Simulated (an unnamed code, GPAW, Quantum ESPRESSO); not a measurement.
# Monolayer H-TiS2: surface electronic structure, part 5 of 6

Wanted: the bands by layer, the work function or ionisation potential, and valence spectra of monolayer H-TiS2.

unnamed code, Quantum ESPRESSO 7.5 and GPAW 26.7.0; DFT, PBEsol, plane-wave PAW, default files, scalar-relativistic (the session's first sound run).

So far, gap on the k-mesh (eV): step 3 (relaxation, PBEsol) 0.708; step 4 (bands by layer, PBEsol) 0.649; step 5 (Quantum ESPRESSO: self-consistent run) 0.650.

### 8. Quantum ESPRESSO: bands

Level of this step: DFT, PBEsol, plane waves, ultrasoft GBRV pseudopotentials, scalar-relativistic (Quantum ESPRESSO).

The bands are solved at chosen points on the fixed potential, and their plane-wave coefficients give each state's share by layer.

The input, bands.in:

```
&control
  calculation = 'bands'
  prefix = 'pes'
  outdir = './tmp'
  pseudo_dir = './pp'
  verbosity = 'high'
/
&system
  ibrav = 0
  nat = 3
  ntyp = 2
  ecutwfc = 40.0
  ecutrho = 200.0
  occupations = 'smearing'
  nbnd = 20
  smearing = 'fd'
  degauss = 0.00147
/
&electrons
  conv_thr = 3e-09
  mixing_beta = 0.3
  electron_maxstep = 120
  mixing_mode = 'local-TF'
  diago_full_acc = .true.
/
ATOMIC_SPECIES
S 32.0600 s_pbesol_v1.4.uspp.F.UPF
Ti 47.8670 ti_pbesol_v1.4.uspp.F.UPF
CELL_PARAMETERS angstrom
 3.348152135 0.000000000 0.000000000
 -1.674076068 2.899584805 0.000000000
 0.000000000 0.000000000 18.010535854
ATOMIC_POSITIONS crystal
S 0.666666667 0.333333333 0.582478688
Ti 0.333333333 0.666666667 0.500000000
S 0.666666667 0.333333333 0.417521312
K_POINTS crystal
48
 0.33333333 0.33333333 0.00000000 1
 0.31666667 0.31666667 0.00000000 1
 0.30000000 0.30000000 0.00000000 1
 0.28333333 0.28333333 0.00000000 1
 0.26666667 0.26666667 0.00000000 1
 0.25000000 0.25000000 0.00000000 1
 ! [... 40 more points ...]
 0.36666667 0.26666667 0.00000000 1
 0.35000000 0.30000000 0.00000000 1
```

Command:

```
$ OMP_NUM_THREADS=1 mpirun -n 8 pw.x -nk 8 -in bands.in > bands.out
```

Log:

```text
[banner, memory and clock lines left out]
Program PWSCF v.7.5 starts

          URL

     Atomic positions and unit cell read from directory:
     ./tmp/pes.save/

     Message from routine setup:
     using ibrav=0 with symmetry is DISCOURAGED, use correct ibrav instead

     G-vector sticks info

     bravais-lattice index     =            0
     lattice parameter (alat)  =       6.3271  a.u.
     unit-cell volume          =    1179.9517 (a.u.)^3
     number of atoms/cell      =            3
     number of atomic types    =            2
     number of electrons       =        24.00
     number of Kohn-Sham states=           20
     kinetic-energy cutoff     =      40.0000  Ry
     charge density cutoff     =     200.0000  Ry
     Exchange-correlation= SLA  PW   PSX  PSC
                           (   1   4  10   8   0   0   0)

     celldm(1)=   6.327091  celldm(2)=   0.000000  celldm(3)=   0.000000
     celldm(4)=   0.000000  celldm(5)=   0.000000  celldm(6)=   0.000000

     crystal axes: (cart. coord. in units of alat)
               a(1) = (   1.000000   0.000000   0.000000 )
               a(2) = (  -0.500000   0.866025   0.000000 )
               a(3) = (   0.000000   0.000000   5.379247 )

     reciprocal axes: (cart. coord. in units 2 pi/alat)
               b(1) = (  1.000000  0.577350 -0.000000 )
               b(2) = (  0.000000  1.154701  0.000000 )
               b(3) = (  0.000000 -0.000000  0.185900 )

     PseudoPot. # 1 for S  read from file:
     ./pp/s_pbesol_v1.4.uspp.F.UPF
     Pseudo is Ultrasoft + core correction, Zval =  6.0
     Generated by new atomic code, or converted to UPF format
     Using radial grid of  907 points,  6 beta functions with:
                l(1) =   0
                l(2) =   0
                l(3) =   1
                l(4) =   1
                l(5) =   2
                l(6) =   2
     Q(r) pseudized with  8 coefficients,  rinner =    1.300   1.300   1.300
                                                       1.300   1.300

     PseudoPot. # 2 for Ti read from file:
     ./pp/ti_pbesol_v1.4.uspp.F.UPF
     Pseudo is Ultrasoft + core correction, Zval = 12.0
     Generated by new atomic code, or converted to UPF format
     Using radial grid of  851 points,  6 beta functions with:
                l(1) =   0
                l(2) =   0
                l(3) =   1
                l(4) =   1
                l(5) =   2
                l(6) =   2
     Q(r) pseudized with  6 coefficients,  rinner =    1.000   1.000   1.000
                                                       1.000   1.000

     atomic species   valence    mass     pseudopotential
     S                 6.00    32.06000     S ( 1.00)
     Ti               12.00    47.86700     Ti( 1.00)

     12 Sym. Ops. (no inversion) found

                                    s                        frac. trans.

      isym =  1     identity

 cryst.   s( 1) = (     1          0          0      )
                  (     0          1          0      )
                  (     0          0          1      )

 cart.    s( 1) = (  1.0000000  0.0000000  0.0000000 )
                  (  0.0000000  1.0000000  0.0000000 )
                  (  0.0000000  0.0000000  1.0000000 )

      isym =  2     180 deg rotation - cart. axis [0,1,0]

 cryst.   s( 2) = (    -1          0          0      )
                  (     1          1          0      )
                  (     0          0         -1      )

 cart.    s( 2) = ( -1.0000000 -0.0000000  0.0000000 )
                  (  0.0000000  1.0000000  0.0000000 )
                  (  0.0000000  0.0000000 -1.0000000 )

      isym =  3     120 deg rotation - cryst. axis [0,0,1]

 cryst.   s( 3) = (     0          1          0      )
                  (    -1         -1          0      )
                  (     0          0          1      )

 cart.    s( 3) = ( -0.5000000 -0.8660254  0.0000000 )
                  (  0.8660254 -0.5000000  0.0000000 )
                  (  0.0000000  0.0000000  1.0000000 )

      isym =  4     120 deg rotation - cryst. axis [0,0,-1]

 cryst.   s( 4) = (    -1         -1          0      )
                  (     1          0          0      )
                  (     0          0          1      )

 cart.    s( 4) = ( -0.5000000  0.8660254  0.0000000 )
                  ( -0.8660254 -0.5000000  0.0000000 )
                  (  0.0000000  0.0000000  1.0000000 )

      isym =  5     180 deg rotation - cryst. axis [1,-1,0]

 cryst.   s( 5) = (     0         -1          0      )
[...]
cart.    s( 5) = (  0.5000000 -0.8660254  0.0000000 )
[...]
isym =  6     180 deg rotation - cryst. axis [2,1,0]

 cryst.   s( 6) = (     1          1          0      )
[...]
cart.    s( 6) = (  0.5000000  0.8660254  0.0000000 )
[...]
isym =  7     inv. 180 deg rotation - cart. axis [0,0,1]

 cryst.   s( 7) = (     1          0          0      )
[...]
cart.    s( 7) = (  1.0000000  0.0000000  0.0000000 )
[...]
isym =  8     inv. 180 deg rotation - cart. axis [1,0,0]

 cryst.   s( 8) = (    -1          0          0      )
[...]
cart.    s( 8) = ( -1.0000000 -0.0000000  0.0000000 )
[...]
isym =  9     inv.  60 deg rotation - cryst. axis [0,0,1]

 cryst.   s( 9) = (    -1         -1          0      )
[...]
cart.    s( 9) = ( -0.5000000  0.8660254  0.0000000 )
[...]
isym = 10     inv.  60 deg rotation - cryst. axis [0,0,-1]

 cryst.   s(10) = (     0          1          0      )
[...]
cart.    s(10) = ( -0.5000000 -0.8660254  0.0000000 )
[...]
isym = 11     inv. 180 deg rotation - cryst. axis [0,1,0]

 cryst.   s(11) = (     1          1          0      )
                  (     0         -1          0      )
                  (     0          0          1      )

 cart.    s(11) = (  0.5000000  0.8660254  0.0000000 )
                  (  0.8660254 -0.5000000  0.0000000 )
                  (  0.0000000  0.0000000  1.0000000 )

      isym = 12     inv. 180 deg rotation - cryst. axis [1,1,0]

 cryst.   s(12) = (     0         -1          0      )
                  (    -1          0          0      )
                  (     0          0          1      )

 cart.    s(12) = (  0.5000000 -0.8660254  0.0000000 )
                  ( -0.8660254 -0.5000000  0.0000000 )
                  (  0.0000000  0.0000000  1.0000000 )

   Cartesian axes

     site n.     atom                  positions (alat units)
         1        S      tau(   1) = (   0.5000000   0.2886751   3.1332965  )
[...]
k(    4) = (   0.2833333   0.4907477   0.0000000), wk =   0.0416667
        k(    5) = (   0.2666667   0.4618802   0.0000000), wk =   0.0416667
        k(    6) = (   0.2500000   0.4330127   0.0000000), wk =   0.0416667
        k(    7) = (   0.2333333   0.4041452   0.0000000), wk =   0.0416667
        k(    8) = (   0.2166667   0.3752777   0.0000000), wk =   0.0416667
        k(    9) = (   0.2000000   0.3464102   0.0000000), wk =   0.0416667
        k(   10) = (   0.1833333   0.3175426   0.0000000), wk =   0.0416667
        k(   11) = (   0.1666667   0.2886751   0.0000000), wk =   0.0416667
        k(   12) = (   0.1500000   0.2598076   0.0000000), wk =   0.0416667
        k(   13) = (   0.1333333   0.2309401   0.0000000), wk =   0.0416667
        k(   14) = (   0.1166667   0.2020726   0.0000000), wk =   0.0416667
        k(   15) = (   0.1000000   0.1732051   0.0000000), wk =   0.0416667
        k(   16) = (   0.0833333   0.1443376   0.0000000), wk =   0.0416667
[...]
cryst. coord.
[...]
k(   41) = (   0.4666667   0.0666667   0.0000000), wk =   0.0416667
        k(   42) = (   0.4500000   0.1000000   0.0000000), wk =   0.0416667
        k(   43) = (   0.4333333   0.1333333   0.0000000), wk =   0.0416667
        k(   44) = (   0.4166667   0.1666667   0.0000000), wk =   0.0416667
        k(   45) = (   0.4000000   0.2000000   0.0000000), wk =   0.0416667
        k(   46) = (   0.3833333   0.2333333   0.0000000), wk =   0.0416667
        k(   47) = (   0.3666667   0.2666667   0.0000000), wk =   0.0416667
        k(   48) = (   0.3500000   0.3000000   0.0000000), wk =   0.0416667

     Dense  grid:    56511 G-vectors     FFT dimensions: (  30,  30, 160)

     Smooth grid:    40331 G-vectors     FFT dimensions: (  25,  25, 144)

     Check: negative core charge=   -0.000001

     The potential is recalculated from file :
     ./tmp/pes.save/charge-density

     negative rho (up, down):  3.820E-03 0.000E+00
     Starting wfcs are   18 randomized atomic wfcs +    2 random wfcs

     Band Structure Calculation
     Davidson diagonalization with overlap

     Computing kpt #:     1  of     6 on this pool

     Computing kpt #:     2  of     6 on this pool

     Computing kpt #:     3  of     6 on this pool

     Computing kpt #:     4  of     6 on this pool

     Computing kpt #:     5  of     6 on this pool

     Computing kpt #:     6  of     6 on this pool

     ethr =  1.25E-11,  avg # of iterations = 63.4

     End of band structure calculation

          k = 0.3333 0.5774 0.0000 (  4986 PWs)   bands (ev):

   -58.6929 -35.1624 -35.1383 -34.9475 -13.5586 -12.9034  -5.7771  -5.5547
    -5.4384  -4.7772  -4.2265  -2.7100  -0.9810  -0.0368   1.2671   1.5342
     2.2164   4.6960   5.9678   7.8911

          k = 0.3167 0.5485 0.0000 (  4994 PWs)   bands (ev):

   -58.6929 -35.1643 -35.1356 -34.9476 -13.5658 -12.9081  -5.7669  -5.7075
    -5.2634  -4.7770  -4.2236  -2.7028  -1.0041  -0.0107   1.2444   1.5326
     2.2152   4.7112   5.9985   7.8276

          k = 0.3000 0.5196 0.0000 (  5024 PWs)   bands (ev):

   -58.6931 -35.1676 -35.1295 -34.9481 -13.5893 -12.9229  -5.8669  -5.7329
    -5.0369  -4.7778  -4.2152  -2.6807  -1.0671   0.0619   1.1788   1.5215
     2.2148   4.7675   6.0767   7.6591

          k = 0.2833 0.4907 0.0000 (  5018 PWs)   bands (ev):

   -58.6935 -35.1703 -35.1222 -34.9488 -13.6309 -12.9486  -5.9832  -5.6714
    -4.8573  -4.7338  -4.2012  -2.6446  -1.1532   0.1645   1.0794   1.4928
     2.2183   4.8705   6.1826   7.4299

          k = 0.2667 0.4619 0.0000 (  5020 PWs)   bands (ev):

   -58.6941 -35.1712 -35.1144 -34.9500 -13.6913 -12.9852  -6.0524  -5.5801
    -4.8531  -4.5257  -4.1802  -2.5969  -1.2452   0.2795   0.9607   1.4430
     2.2251   5.0149   6.2921   7.1673

          k = 0.2500 0.4330 0.0000 (  5030 PWs)   bands (ev):

   -58.6948 -35.1701 -35.1065 -34.9515 -13.7701 -13.0323  -6.0742  -5.4582
    -4.8936  -4.2919  -4.1502  -2.5413  -1.3294   0.3918   0.8398   1.3738
     2.2300   5.1886   6.3566   6.8842

          k = 0.2333 0.4041 0.0000 (  5024 PWs)   bands (ev):

   -58.6957 -35.1667 -35.0988 -34.9533 -13.8657 -13.0886  -6.0511  -5.3065
    -4.9521  -4.1089  -4.0662  -2.4818  -1.3962   0.4871   0.7363   1.2900
     2.2254   5.3720   6.2915   6.5893

          k = 0.2167 0.3753 0.0000 (  5032 PWs)   bands (ev):

   -58.6968 -35.1611 -35.0913 -34.9555 -13.9753 -13.1526  -5.9885  -5.1271
    -5.0234  -4.0541  -3.8592  -2.4225  -1.4379   0.5365   0.6849   1.1977
     2.2040   5.5154   6.1243   6.2911

          k = 0.2000 0.3464 0.0000 (  5028 PWs)   bands (ev):

[...]
2.1603   5.4828   5.9971   6.0664

          k = 0.1833 0.3175 0.0000 (  5037 PWs)   bands (ev):

[...]
2.0919   5.2692   5.7138   6.0732

          k = 0.1667 0.2887 0.0000 (  5045 PWs)   bands (ev):

[...]
1.9992   5.0137   5.4458   5.9093

          k = 0.1500 0.2598 0.0000 (  5043 PWs)   bands (ev):

[...]
1.8854   4.7635   5.1965   5.6900

          k = 0.1333 0.2309 0.0000 (  5055 PWs)   bands (ev):

[...]
1.7557   4.5311   4.9686   5.4699

          k = 0.1167 0.2021 0.0000 (  5071 PWs)   bands (ev):

[...]
1.6168   4.3208   4.7638   5.2554

          k = 0.1000 0.1732 0.0000 (  5063 PWs)   bands (ev):

[...]
1.4760   4.1341   4.5834   5.0415

          k = 0.0833 0.1443 0.0000 (  5079 PWs)   bands (ev):

[...]
1.3407   3.9711   4.4286   4.8189

[...]
k = 0.4667 0.3464 0.0000 (  5044 PWs)   bands (ev):

[...]
2.1072   4.4120   6.2016   6.2145

          k = 0.4500 0.3753 0.0000 (  5034 PWs)   bands (ev):

[...]
2.0944   4.4702   6.4497   6.4994

          k = 0.4333 0.4041 0.0000 (  5022 PWs)   bands (ev):

[...]
2.1072   4.5347   6.7426   6.8669

          k = 0.4167 0.4330 0.0000 (  5038 PWs)   bands (ev):

[...]
2.1329   4.5973   6.8834   7.2065

          k = 0.4000 0.4619 0.0000 (  5004 PWs)   bands (ev):

   -58.6936 -35.1810 -35.1104 -34.9490 -13.6333 -12.9543  -6.2540  -5.6915
    -4.9234  -4.2601  -4.1549  -2.6362  -1.2054   0.2065   0.9982   1.6206
     2.1613   4.6512   6.6246   7.3930

          k = 0.3833 0.4907 0.0000 (  5006 PWs)   bands (ev):

   -58.6933 -35.1753 -35.1196 -34.9484 -13.6055 -12.9351  -6.0932  -5.7201
    -4.9354  -4.5487  -4.1888  -2.6621  -1.1287   0.1264   1.0993   1.5738
     2.1862   4.6894   6.3438   7.5514

          k = 0.3667 0.5196 0.0000 (  4998 PWs)   bands (ev):

   -58.6931 -35.1696 -35.1283 -34.9479 -13.5816 -12.9188  -5.9132  -5.7477
    -5.0400  -4.7295  -4.2112  -2.6861  -1.0573   0.0481   1.1858   1.5468
     2.2041   4.7061   6.1304   7.7060

          k = 0.3500 0.5485 0.0000 (  4976 PWs)   bands (ev):

   -58.6929 -35.1646 -35.1354 -34.9476 -13.5648 -12.9076  -5.7687  -5.7179
    -5.2574  -4.7728  -4.2230  -2.7035  -1.0025  -0.0127   1.2454   1.5359
     2.2138   4.7028   6.0058   7.8352

     XML data file, pseudopotentials, collected wavefunctions

```

A(k,E), total over k along the path and E. Zero: valence-band maximum.

Values in eV⁻¹, 12 rows by 16 columns, each cell a mean:
```
1.3 2.0 2.3 2.4 3.2 4.0 4.1 4.1 3.9 3.0 2.0 1.2 1.0 1.1 1.1 1.3
1.1 0.9 0.8 0.7 0.3 0.2 0.2 0.2 0.2 0.3 0.9 1.0 1.3 1.2 1.0 1.1
1.0 0.7 0.1 0.5 1.1 1.1 0.9 1.0 1.0 0.8 0.1 0.1 0.1 0.2 0.8 1.0
0.1 0.4 1.0 1.0 0.6 0.3 0.1 0.2 0.3 0.5 1.0 1.0 0.9 1.0 0.3 0.1
1.0 1.0 1.0 0.8 1.0 2.4 3.2 2.9 1.7 1.4 2.0 1.8 2.0 1.4 1.1 1.0
0.2 0.3 1.6 1.9 2.7 2.3 2.3 2.3 2.3 2.2 1.2 1.1 0.9 1.6 0.8 0.2
2.1 2.6 1.5 1.3 1.1 0.4 0.1 0.1 0.9 1.1 0.9 0.4 0.8 1.2 2.3 2.1
2.8 1.4 1.6 1.8 0.7 0.1 0.0 0.1 0.3 1.4 1.6 1.8 1.2 1.1 1.3 2.8
0.2 0.9 0.6 0.1 0.5 1.0 0.9 1.0 0.8 0.2 0.7 1.1 0.9 1.0 1.0 0.3
0.0 0.0 0.0 0.0 0.0 0.0 0.0 0.0 0.0 0.0 0.0 0.0 0.1 0.1 0.0 0.0
0.0 0.0 0.0 0.0 0.0 0.0 0.0 0.0 0.0 0.0 0.0 0.0 0.0 0.0 0.0 0.0
0.0 0.0 0.0 0.0 0.0 0.0 0.0 0.0 0.0 0.0 0.0 0.0 0.0 0.0 0.0 0.0
```
Columns: k along the path (Å⁻¹) from 0 to 2.96; rows upwards: E (eV) from -7.37 to 3.69.

Peaks of A(k,E) at the labelled points: for each region the eleven nearest the zero at most, each over 6 % of that point's highest, and the highest may be left out; weight and spread sum the levels within three half widths or 0.3 eV, so near peaks share levels. Peaks of the spectral function, the first 40 of 74 rows:

```
point  weight on  E (eV)  A (1/eV)  weight near the peak  rms spread of levels (eV)
    K      total   -3.53     6.825                     2                      0.111
    K      total   -3.31     7.626                     3                      0.141
    K      total   -3.19     7.548                     2                      0.058
    K      total   -2.53     6.499                     1                          0
    K      total   -1.97     6.293                     1                          0
    K      total   -0.47     6.214                     1                          0
    K      total    1.27     6.386                     1                          0
    K      total    2.21     6.401                     1                          0
    K      total    3.51     6.528                     2                      0.134
    K      total    3.79     6.483                     2                      0.134
    K        top   -3.53     2.185                 0.683                      0.111
    K        top   -3.31      2.72                     1                      0.137
    K        top   -3.19     2.444                 0.682                      0.058
    K        top   -2.53     1.882                 0.288                          0
    K        top   -1.97     2.633                  0.42                          0
    K        top   -0.47     1.881                 0.303                          0
    K        top    1.27     0.553                 0.086                          0
    K        top    2.21     0.378                 0.058                          0
    K        top    3.51       0.6                 0.331                      0.117
    K        top    3.79     1.545                 0.331                      0.117
    K     middle   -3.53     0.685                  0.16                      0.107
    K     middle   -3.29     0.562                 0.304                       0.15
    K     middle   -3.19         1                 0.203                      0.053
    K     middle   -2.53     1.661                 0.259                          0
    K     middle   -0.47     0.835                 0.134                          0
    K     middle    1.27     4.308                 0.676                          0
    K     middle    2.21     3.443                 0.538                          0
    K     middle    3.51     4.331                 0.983                      0.124
    K     middle    3.79     2.064                 0.983                      0.124
    Γ      total   -4.11     6.245                     1                          0
    Γ      total   -1.35     12.61                     2                          0
    Γ      total   -0.33     15.87                     3                      0.026
    Γ      total    1.79     6.259                     1                          0
    Γ      total    3.23     12.88                     4                      0.132
    Γ      total    3.49     13.12                     4                      0.132
    Γ        top   -4.11     1.643                 0.263                          0
    Γ        top   -1.35     2.583                 0.409                          0
    Γ        top   -0.33     4.614                 0.898                      0.026
    Γ        top    1.79     1.333                 0.213                          0
    Γ        top    3.23     3.591                 1.166                      0.132
```

Levels are drawn here with a half width of 0.05 eV, so heights of A(k,E) don't compare between steps with other widths.

(Part 5 of 6 ends here.)

[Logs are printed without paths, hosts, clocks, repeated set-up lines and the standing remarks that a program may print on its own settings, such as how far it seeks lower states.]

[Hosts, paths, dates, database ids (printed as entryN), source tags and the programs' standing remarks are cut or masked in the printed files.]

[Maps of the electrostatic potential energy from the unnamed code leave out the sawtooth potential of an applied field or a dipole correction, so their vacuum need not be flat; work functions include it.]
